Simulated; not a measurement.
# MnCl2 with antiparallel moments: unfolded bands

How much of the parent's band structure survives the magnetic order in MnCl2 with antiparallel moments?

Program: an electronic-structure code. Level of theory: DFT, r2SCAN, plane-wave PAW, default files, scalar-relativistic. Results are calculated unless marked as measured.

**1. Set-up**

It takes space group R-3m (No. 166, trigonal). The conventional cell has a = 3.686 Å, b = 3.686 Å, c = 17.470 Å, α = 90.00°, β = 90.00°, γ = 120.00°. Nearest to Mn lie 6 Cl at 2.58 Å. Nearest to Cl lie 3 Mn at 2.58 Å. How the cell was made: magnetic; ordering vector: [0.5, 0.0, 0.0]. Farther neighbours and most contacts between anions are not listed.

**2. Effective bands**

The supercell folds the bands of 2 small cells together. Projecting each state on the small cell's wave vectors undoes that and gives the initial-state part of what angle-resolved photoemission maps, without matrix elements.

input.yaml reads:

```yaml
crystal:
  lattice:
    - [3.686, 2.1281130922, 11.6466666666]
    - [-1.843, 1.0640565461, 5.8233333333]
    - [0.0, -2.1281130922, 5.8233333333]
  atoms:
    - { symbol: Mn, position: [0.0, 0.0, 0.0], spin: 4.0 }
    - { symbol: Mn, position: [0.5, 0.0, 0.0], spin: -4.0 }
    - { symbol: Cl, position: [0.375, 0.75, 0.75] }
    - { symbol: Cl, position: [0.875, 0.75, 0.75] }
    - { symbol: Cl, position: [0.125, 0.25, 0.25] }
    - { symbol: Cl, position: [0.625, 0.25, 0.25] }
magnetization:
  spin_polarized: true
kpoints:
  mp_grid: { grid: [4, 8, 8] }
scf:
  occupations: { method: fermi_dirac, width: 0.02 }
  n_extra_bands: 10
hamiltonian:
  xc: r2scan
  pseudopotentials: { kind: paw }
output:
  forces: true
  stress: true
  dos:
    projected: true
    de: 0.05
    e_range: [-30, 12]
    method: { smearing: { sigma: 0.1, scheme: gaussian } }
  eigenstates:
    kpoints:
      - [0.0, 0.0, 0.0]
      - [0.25, 0.125, 0.125]
      - [0.5, 0.25, 0.25]
      - [-0.25, 0.375, 0.375]
      - [0.0, 0.5, 0.5]
      - [0.062215, 0.4688925, 0.5]
      # [... 34 more points ...]
      - [0.0777685, 0.0, 0.46111575]
      - [0.0, 0.0, 0.5]
    e_range: [-9.0, 7.0]
    unfold: { supercell_matrix: [[2, 0, 0], [0, 1, 0], [0, 0, 1]] }
  write_density: true
  write_potential: true
  elf: true
  volumetric_format: npy
```

The run is started by

```console
$ dft run input.yaml --threads 4 --pin off --max-ram 10240MiB --backend cpu --events-out ev --progress --plain --runs-dir out
```

Numbers of over 12 decimals in the logs are rounded to 6 here.

What it wrote:

```text
basis.fft_grid_basis auto: the FFT boxes are laid along the combinations [[1, -2, 0], [0, 1, 0], [0, -1, 1]] of the cell's own vectors, 7.372, 6.200 and 3.686 Å long. The dense box has 54×48×27 points. Along the cell's own vectors, as sized, it would have 96×48×48, 3.16 times as many. Of the 4 symmetry operations that the crystal satisfies within crystal.symmetry.tolerance (time reversal apart; of a slab, those that  [...]
scf.n_extra_bands = 10 over 29 filled bands (N_el = 58.0): the run solves 39 bands
Engine: dft, x86_64-unknown-linux-gnu
Pseudopotentials: kind: paw
Pseudopotential: Mn, paw, valence charge 15, recommended cutoff 500 eV (meta_gga), Mn.paw
Pseudopotential: Cl, paw, valence charge 7, recommended cutoff 500 eV (meta_gga), Cl.paw
Functional definition: r2SCAN
  parameter k0 = 0.174
  parameter k1 = 0.065
  parameter a1 = 4.9479
  exchange = r2scan_x(k0 = k0, k1 = k1, a1 = a1)
  correlation = r2scan_c
Crystal: 6 atoms, lattice volume = 137.039 Å³
Basis set: ecut = 500 eV, 3513 PW (Γ), FFT grids on a1−2a2, a2, −a2+a3, exchange–correlation on 216×192×108 points (64 copies of the dense FFT grid, shifted against one another)
Bands: 39, of which v1, the nominal top of the filled ones, is band 29 counted from 1 (28 counted from 0)
Symmetry: 4 space group operations
Space group: C2/m (ITA 12), of the structure as read, at distance tolerance 5.2e-5 Å
Magnetic group: BNS 12.63 (UNI 70), of the structure as read, at distance tolerance 5.2e-5 Å
k-points: 78 of 256
Non-local potential: Mn, projectors of the file, l = 0: 3, l = 1: 2, l = 2: 3, l = 3: 1
Non-local potential: Cl, projectors of the file, l = 0: 2, l = 1: 2, l = 2: 2
PAW form: soft (Blöchl's): semilocal exchange-correlation on the pseudo side does not see the compensation charge
PAW frozen core: Mn, regenerated for the run's functional (the file was generated under x = pbe(κ = 0.804, μ = 0.219515), c = pbe(β = 0.066725))
PAW frozen core: Cl, regenerated for the run's functional (the file was generated under x = pbe(κ = 0.804, μ = 0.219515), c = pbe(β = 0.066725))
PAW one-centre angular grid: Mn, 590 points (default); XC on 160 Gauss nodes
PAW one-centre angular grid: Cl, 302 points (default); XC on 160 Gauss nodes
Initial density: superposition of atomic densities (chi_scale 0.1, normalization cell, long waves kept (reshape's long-wave potential 0.22 eV rms))
Starting moments: Σ|m| = 8 μB on 2 of 6 sites
Starting magnetic order: antiferromagnet; a translation exchanges its spin sublattices: spin-degenerate at every k-point
Initial wavefunctions: pseudopotential atomic-orbital guess
Functional: x = r2scan, c = r2scan; τ floored in thin density (d = 2e-4 eV/Å³)
SCF iter   1: F=—  HF=-12157.068730 eV  |F-HF|=—  |Δ(HF+E_count)|=         —  Δρ=8.73e-2 (↑8.73e-2 ↓8.73e-2)  dr2=4.75e1  dr2_τ=1.10e-1  dr2_m=1.40e0  M=0.000 μB ∫|m|=8.615 μB  β_m=0.30  ethr=3.10e-3  ⟨swp⟩=6.7  Hψ=12412  notcnv=0  defer=1
Mixer restart at iter 1: flushing history
preconditioner: auto → Resta (q_TF=auto, 2.364 Å⁻¹)  ε∞=6.2  [insulator: Δε(μ)=0.250 eV  Ē_g=9.031 eV  σ=0.020 eV  W_gap=0.99  n_scr=32 (ndim 8)  ℏωp=20.6 eV  f_vac=0.043  D(μ)=0.01/eV (n_scr^D=0)  ε∞_Penn≈6.2]
spin=Collinear: Resta preconditioning applied to the charge; magnetization (m = ρ↑ − ρ↓) channel mixes plain (no charge-response kernel on spin).
SCF iter   2: F=—  HF=-12152.167314 eV  |F-HF|=—  |Δ(HF+E_count)|=    4.90e0  Δρ=4.06e-2 (↑4.06e-2 ↓4.06e-2)  dr2=6.84e0  dr2_τ=8.31e-2  dr2_m=1.27e0  M=0.000 μB ∫|m|=9.363 μB  β_m=0.30  ethr=3.10e-3  ⟨swp⟩=3.3  Hψ=7178  notcnv=0  defer=162  κ⁻¹=1.0e0(r=1)
SCF iter   3: F=—  HF=-12151.438267 eV  |F-HF|=—  |Δ(HF+E_count)|=   7.29e-1  Δρ=2.01e-2 (↑2.01e-2 ↓2.01e-2)  dr2=8.91e-1  dr2_τ=2.01e-2  dr2_m=4.05e-1  M=0.000 μB ∫|m|=9.544 μB  β_m=0.30  ethr=3.10e-3  ⟨swp⟩=3.6  Hψ=6042  notcnv=0  defer=353  κ⁻¹=2.0e-2(r=2)
SCF iter   4: F=—  HF=-12151.517999 eV  |F-HF|=—  |Δ(HF+E_count)|=   7.97e-2  Δρ=8.86e-3 (↑8.86e-3 ↓8.86e-3)  dr2=1.61e-1  dr2_τ=3.72e-3  dr2_m=4.97e-2  M=0.000 μB ∫|m|=9.650 μB  β_m=0.30  ethr=1.54e-3  ⟨swp⟩=3.0  Hψ=4951  notcnv=0  defer=282  κ⁻¹=3.6e-3(r=3)
SCF iter   5: F=—  HF=-12151.657510 eV  |F-HF|=—  |Δ(HF+E_count)|=         —  Δρ=3.12e-3 (↑3.12e-3 ↓3.12e-3)  dr2=5.37e-2  dr2_τ=2.49e-4  dr2_m=2.59e-3  M=0.000 μB ∫|m|=9.704 μB  β_m=0.30  ethr=2.78e-4  ⟨swp⟩=2.7  Hψ=5053  notcnv=0  defer=282
Mixer restart at iter 5: flushing history
SCF iter   6: F=—  HF=-12151.666966 eV  |F-HF|=—  |Δ(HF+E_count)|=   9.46e-3  Δρ=2.35e-3 (↑2.35e-3 ↓2.35e-3)  dr2=2.91e-2  dr2_τ=2.41e-4  dr2_m=1.58e-3  M=0.000 μB ∫|m|=9.706 μB  β_m=0.30  ethr=9.25e-5  ⟨swp⟩=2.0  Hψ=3507  notcnv=0  defer=282  κ⁻¹=1.0e0(r=1)
SCF iter   7: F=—  HF=-12151.676483 eV  |F-HF|=—  |Δ(HF+E_count)|=   9.52e-3  Δρ=6.93e-4 (↑6.93e-4 ↓6.93e-4)  dr2=2.49e-3  dr2_τ=2.65e-5  dr2_m=1.63e-4  M=0.000 μB ∫|m|=9.712 μB  β_m=0.30  ethr=5.01e-5  ⟨swp⟩=2.6  Hψ=4990  notcnv=0  defer=282  κ⁻¹=8.6e-3(r=2)
SCF iter   8: F=—  HF=-12151.676854 eV  |F-HF|=—  |Δ(HF+E_count)|=   3.71e-4  Δρ=4.39e-4 (↑4.39e-4 ↓4.39e-4)  dr2=1.14e-3  dr2_τ=9.02e-6  dr2_m=6.39e-5  M=0.000 μB ∫|m|=9.712 μB  β_m=0.30  ethr=4.29e-6  ⟨swp⟩=2.5  Hψ=3990  notcnv=0  defer=274  κ⁻¹=4.6e-3(r=3)
SCF iter   9: F=—  HF=-12151.677431 eV  |F-HF|=—  |Δ(HF+E_count)|=   5.78e-4  Δρ=1.90e-4 (↑1.90e-4 ↓1.90e-4)  dr2=2.54e-4  dr2_τ=1.52e-6  dr2_m=8.09e-6  M=0.000 μB ∫|m|=9.711 μB  β_m=0.30  ethr=1.96e-6  ⟨swp⟩=2.0  Hψ=4737  notcnv=0  defer=274  κ⁻¹=9.9e-4(r=4)
SCF iter  10: F=—  HF=-12151.677528 eV  |F-HF|=—  |Δ(HF+E_count)|=   9.68e-5  Δρ=8.11e-5 (↑8.11e-5 ↓8.11e-5)  dr2=4.32e-5  dr2_τ=2.55e-7  dr2_m=3.28e-6  M=0.000 μB ∫|m|=9.711 μB  β_m=0.30  ethr=4.38e-7  ⟨swp⟩=2.8  Hψ=5192  notcnv=0  defer=274  κ⁻¹=2.5e-4(r=5)
SCF iter  11: F=—  HF=-12151.677531 eV  |F-HF|=—  |Δ(HF+E_count)|=   3.27e-6  Δρ=6.53e-5 (↑6.53e-5 ↓6.53e-5)  dr2=1.03e-5  dr2_τ=1.45e-7  dr2_m=3.45e-6  M=0.000 μB ∫|m|=9.711 μB  β_m=0.30  ethr=7.45e-8  ⟨swp⟩=2.0  Hψ=4471  notcnv=0  defer=274  κ⁻¹=7.1e-5(r=6)
SCF iter  12: F=—  HF=-12151.677532 eV  |F-HF|=—  |Δ(HF+E_count)|=   4.11e-7  Δρ=1.93e-5 (↑1.93e-5 ↓1.93e-5)  dr2=1.00e-6  dr2_τ=1.89e-8  dr2_m=4.80e-8  M=0.000 μB ∫|m|=9.711 μB  β_m=0.30  ethr=1.77e-8  ⟨swp⟩=2.0  Hψ=4929  notcnv=0  defer=274  κ⁻¹=1.2e-6(r=7)
SCF iter  13: F=—  HF=-12151.677533 eV  |F-HF|=—  |Δ(HF+E_count)|=   1.32e-6  Δρ=8.57e-6 (↑8.57e-6 ↓8.57e-6)  dr2=2.63e-7  dr2_τ=4.66e-9  dr2_m=1.48e-8  M=0.000 μB ∫|m|=9.711 μB  β_m=0.30  ethr=1.73e-9  ⟨swp⟩=2.9  Hψ=5380  notcnv=0  defer=274  κ⁻¹=6.8e-7(r=8)
SCF iter  14: F=—  HF=-12151.677533 eV  |F-HF|=—  |Δ(HF+E_count)|=   2.31e-7  Δρ=4.82e-6 (↑4.82e-6 ↓4.82e-6)  dr2=6.80e-8  dr2_τ=6.33e-10  dr2_m=5.47e-9  M=0.000 μB ∫|m|=9.711 μB  β_m=0.30  ethr=4.53e-10  ⟨swp⟩=2.0  Hψ=5070  notcnv=0  defer=274  κ⁻¹=1.6e-7(r=8)
SCF iter  15: F=—  HF=-12151.677533 eV  |F-HF|=—  |Δ(HF+E_count)|=   2.11e-7  Δρ=6.75e-7 (↑6.75e-7 ↓6.75e-7)  dr2=1.88e-9  dr2_τ=2.27e-11  dr2_m=1.73e-10  M=0.000 μB ∫|m|=9.711 μB  β_m=0.30  ethr=1.17e-10  ⟨swp⟩=2.0  Hψ=5304  notcnv=0  defer=274  κ⁻¹=8.5e-7(r=8)
SCF iter  16: F=-12151.677533 eV  HF=-12151.677533 eV  |F-HF|=8.00e-11  |Δ(HF+E_count)|=  1.86e-10  Δρ=3.97e-7 (↑3.97e-7 ↓3.97e-7)  dr2=6.14e-10  dr2_τ=1.24e-11  dr2_m=2.98e-11  M=0.000 μB ∫|m|=9.711 μB  ethr=3.24e-12  ⟨swp⟩=13.3  Hψ=19485  notcnv=0
SCF 1 converged in 16 iterations: F = -12151.677533 eV  dr2 = 6.14e-10
  greatest PAW one-centre occupation: 1.006 electrons in one spin orbital (limit 2), on the Mn atom at site 1 (counted from 0), in its partial waves of l = 1
this state was not tested for a lower state beside it, because the mixer in use, unlike msr1, does not test its closes by its own steps (another_mixer; see scf.mixing.algorithm and scf.lower_state_search)
NSCF: frozen V_eff on 42 k-points
SCF converged after 16 iterations
Magnetization: 0.0000 μB (29.0000 up, 29.0000 down)
Absolute magnetization: 9.7123 μB (∫|ρ↑−ρ↓|, with the PAW one-centre terms)
Spin contamination: 4.9969 ħ² per cell (⟨S²⟩ above its minimum at these occupations)
Per-site moments (μB) at R_I (Å): [(4.486958, 1.063604), (-4.486958, 1.063604), (-0.030900, 1.063604), (0.030900, 1.063604), (0.030900, 1.063604), (-0.030900, 1.063604)]
Free energy (F): -12151.677533 eV
Harris-Foulkes:  -12151.677533 eV  (|F-HF|=8.00e-11)
Internal energy: -12151.677533 eV  (E = F + TS)
E sigma→0 (E₀):  -12151.677533 eV
Fermi energy:    5.780590 eV
--- Per-component energies (eV) ---
  E_band       = -869.716046
  E_kinetic    = 1236.780530
  E_local      = -7030.746151  (includes V_loc(G=0)·N_el)
  E_nonlocal   = 628.159367
  E_hartree    = 2868.369093
  E_xc         = -627.747368
  E_vxc        = -848.964724  (∫ρ·V_xc dr)
  E_paw        = -5306.385601  (= ΣΔE_a)
  E_vpaw       = -641.022425  (= ΣTr[D̂ρ^β])
  E_aug_tail   = 0.000139  (compensation charges beyond the density's cutoff)
  E_vtau       = 49.338962  (kinetic-family band-sum trace: ∫τ·v_τ [+ j·A + Jᵃ·Aᵃ] dr)
  E_ewald      = -3918.995830
  E_core_change = -1.111713  (= ΣΔE_core)
  E_smearing   = -0.000000  (= −TS)
  E_closure    = -0.000000  (closes the sum)
  Σ components = -12151.677533   (vs F -12151.677533, Δ=0.00e0)
--- Forces (eV/Å), atoms counted from 1 ---
  atom   1  Mn     0.00000000    -0.00000000     0.00000000
  atom   2  Mn    -0.00000000     0.00000000     0.00000000
  atom   3  Cl     0.00945697     0.00545999    -0.55979761
  atom   4  Cl     0.00945697     0.00545999    -0.55979761
  atom   5  Cl    -0.00945697    -0.00545999     0.55979761
  atom   6  Cl    -0.00945697    -0.00545999     0.55979761
  max |Σ_I F_I| component: 1.11e-16 eV/Å
--- Stress (GPa, compression-positive) ---
       -1.490626      -0.034419       0.065892
       -0.034419      -1.450882       0.038043
        0.065892       0.038043      -2.193600
  P = ⅓ Tr σ = -1.7117 GPa (-17.117 kbar)
--- Band table (eV; the first three rows and the last of 156) ---
  k-point 0 ↑: bands = [... 25 lower, 2.6227, 2.8687, 3.9745, 3.9966, 7.4666, 7.9817, 7.9840, 8.5291, ... 6 higher]
  k-point 1 ↑: bands = [... 25 lower, 2.6985, 2.7775, 3.8454, 3.9861, 7.6267, 7.9468, 7.9943, 8.4685, ... 6 higher]
  k-point 2 ↑: bands = [... 25 lower, 2.6045, 2.7098, 3.7385, 4.0065, 7.8483, 7.9027, 7.9543, 8.4782, ... 6 higher]
  k-point 77 ↓: bands = [... 25 lower, 2.6188, 2.7634, 3.7727, 4.1576, 7.3674, 7.9801, 8.0335, 8.4873, ... 6 higher]
```

It took 18 s on 4 threads of INTEL XEON PLATINUM 8581C at 2.30GHz (Emerald Rapids), shared host; peak memory 1.3 GiB.

In the SCF lines HF is the Harris–Foulkes energy and dr2 the Hartree energy of the density residual, in eV; the loop may stop once dr2 is under the threshold and the program's other checks hold. Hψ counts applications of the Hamiltonian.

Numbers from this step:

- free energy: -12151.6775 eV
- Fermi energy: 5.781 eV
- absolute magnetization: 9.712 μB
- site moments: 4.487, -4.487, -0.03090, 0.03090, 0.03090, -0.03090 μB
- symmetry operations: 4
- pressure: -1.712 GPa
- gap on the k-mesh: 3.141 eV
- zero of energy: valence-band maximum
- share of occupied states in no projected shell: 0.0065 of the occupied states in the window

A(k,E), total, spin up over k along the path and E. Zero: valence-band maximum.

Ten even steps from '_' (0.02 eV⁻¹) to '@' (4.50 eV⁻¹), each cell a mean:
```
....::--::________________::::::....::..::..____________..::
........____..........________________..____..______....____
____......________________________..______..____________..::
::--......______................____::::--..__............::
----::::--------::--------------------==----------------::::
--::::::::----------::------::::::::::::::----------::::::::
____________________________________________________________
____________________________________________________________
____________________________________________________________
____________________________________________________________
__........__________________________________________________
::::....::::::::::::::::::::::::::::::::::::::::::::::::::::
::................______________....::--::......____________
@@@@%%##**++++==----------------==**%%@@%%##++==--------====
::--++++****++======------==++**++++==::--======------==++**
::::::------++++========++++==------::::::--====++++====++==
::::--==++==----==++++**++==++++++--::::::::==**##**++++--::
..::::....::==++++++++++==--------::......::------==++==----
::..______________________....______..::::..__________..::::
____________________________________________________________
____________________________________________________________
____________________________________________________________
```
Columns: k along the path (Å⁻¹) from 0 to 4.95 (not evenly spaced); rows upwards: E (eV) from -7.14 to 6.99.

A(k,E), total, spin dn over k along the path and E. Zero: valence-band maximum.

Ten even steps from '0' (0.02 eV⁻¹) to '9' (4.50 eV⁻¹), each cell a mean:
```
112320000000022211212100000012
111100111110000000010010001100
001110000000000001000100000012
231110001111111100223101111112
332233332333333333343333333322
322223333323332222222333332222
000000000000000000000000000000
000000000000000000000000000000
000000000000000000000000000000
000000000000000000000000000000
011110000000000000000000000000
221122222222222222222222222222
211111111000000011232111000000
998765543333333346898754333344
235566544433345655423444333456
222333554444554333222344554454
223454334556545553222246765532
122112455555433332111233345433
210000000000011000122100000122
000000000000000000000000000000
000000000000000000000000000000
000000000000000000000000000000
```
Columns: k along the path (Å⁻¹) from 0 to 4.95 (not evenly spaced); rows upwards: E (eV) from -7.14 to 6.99.

Peaks of A(k,E) at the labelled points: for each region the eleven nearest the zero at most, each over 6 % of that point's highest, and the highest may be left out; weight and spread sum the levels within three half widths or 0.3 eV, so near peaks share levels. Peaks of the spectral function, the first 40 of 85 rows:

| point | weight on | E (eV) | A (1/eV) | weight near the peak | rms spread of levels (eV) |
| --- | --- | --- | --- | --- | --- |
| Γ | total | -4.8 | 4.045 | 1.997 | 0.079 |
| Γ | total | -3.68 | 4.292 | 1.908 | 0.02 |
| Γ | total | -2.78 | 4.758 | 2.04 | 0.026 |
| Γ | total | -1.62 | 12.17 | 9.031 | 0.201 |
| Γ | total | -0.24 | 4.744 | 2.116 | 0.011 |
| Γ | total | 3.26 | 2.609 | 0.995 | 0 |
| Γ | total | 3.76 | 4.79 | 1.976 | 0.001 |
| Γ | total | 4.48 | 6.826 | 3.8 | 0.084 |
| Γ | total | 6.36 | 4.223 | 1.936 | 0 |
| T | total | -3.94 | 4.809 | 2.962 | 0.17 |
| T | total | -3.54 | 5.239 | 4.239 | 0.208 |
| T | total | -2.68 | 7.119 | 3.743 | 0.145 |
| T | total | -2.1 | 4.67 | 6.794 | 0.226 |
| T | total | -1.72 | 12.7 | 7.027 | 0.146 |
| T | total | -0.06 | 3.953 | 2.054 | 0.059 |
| T | total | 3.14 | 2.504 | 1.016 | 0 |
| T | total | 3.74 | 4.187 | 1.928 | 0.04 |
| T | total | 4.44 | 3.652 | 1.964 | 0.075 |
| T | total | 5.3 | 1.953 | 0.78 | 0 |
| T | total | 6.46 | 5.809 | 3.209 | 0.092 |
| H_2 | total | -4.12 | 7.012 | 4.679 | 0.141 |
| H_2 | total | -3.62 | 6.365 | 3.291 | 0.138 |
| H_2 | total | -2.96 | 5.558 | 2.879 | 0.084 |
| H_2 | total | -2.4 | 5.406 | 2.33 | 0.103 |
| H_2 | total | -1.82 | 3.71 | 2.816 | 0.159 |
| H_2 | total | -1.62 | 4.088 | 2.816 | 0.159 |
| H_2 | total | -0.38 | 3.657 | 1.964 | 0.066 |
| H_2 | total | 3.64 | 5.233 | 3.031 | 0.099 |
| H_2 | total | 4.36 | 4.51 | 2.025 | 0.027 |
| H_2 | total | 6.04 | 1.857 | 0.818 | 0 |
| H_0 | total | -4.32 | 5.256 | 3.918 | 0.132 |
| H_0 | total | -4.1 | 6.79 | 5.413 | 0.206 |
| H_0 | total | -3.86 | 5.505 | 4.781 | 0.215 |
| H_0 | total | -3.4 | 5.925 | 4.439 | 0.201 |
| H_0 | total | -2.6 | 5.898 | 3.133 | 0.085 |
| H_0 | total | -1.84 | 4.81 | 3.539 | 0.203 |
| H_0 | total | -0.38 | 3.186 | 1.938 | 0.092 |
| H_0 | total | 3.62 | 4.692 | 3.018 | 0.166 |
| H_0 | total | 3.96 | 3.282 | 4.052 | 0.301 |
| H_0 | total | 4.38 | 3.68 | 3.008 | 0.225 |

Edge weights, by row:

| state (among the solved points) | E (eV) | k1 | k2 | k3 | weight |
| --- | --- | --- | --- | --- | --- |
| valence top | 0 | 0.5 | 0.5 | 0.5 | 0.518 |
| valence top | 0 | 0 | 0.5 | 0.5 | 0.482 |
| conduction bottom | 3.141 | 0.5 | 0.5 | 0.5 | 0.508 |
| conduction bottom | 3.141 | 0 | 0.5 | 0.5 | 0.492 |

[end of part 1 of 3]

[Logs are printed without paths, hosts, clocks, repeated set-up lines and the standing remarks that a program may print on its own settings, such as how far it seeks lower states.]

[Hosts, paths, dates, database ids (printed as entryN), source tags and the programs' standing remarks are cut or masked in the printed files.]

[Maps of the electrostatic potential energy from the program leave out the sawtooth potential of an applied field or a dipole correction, so their vacuum need not be flat; work functions include it.]
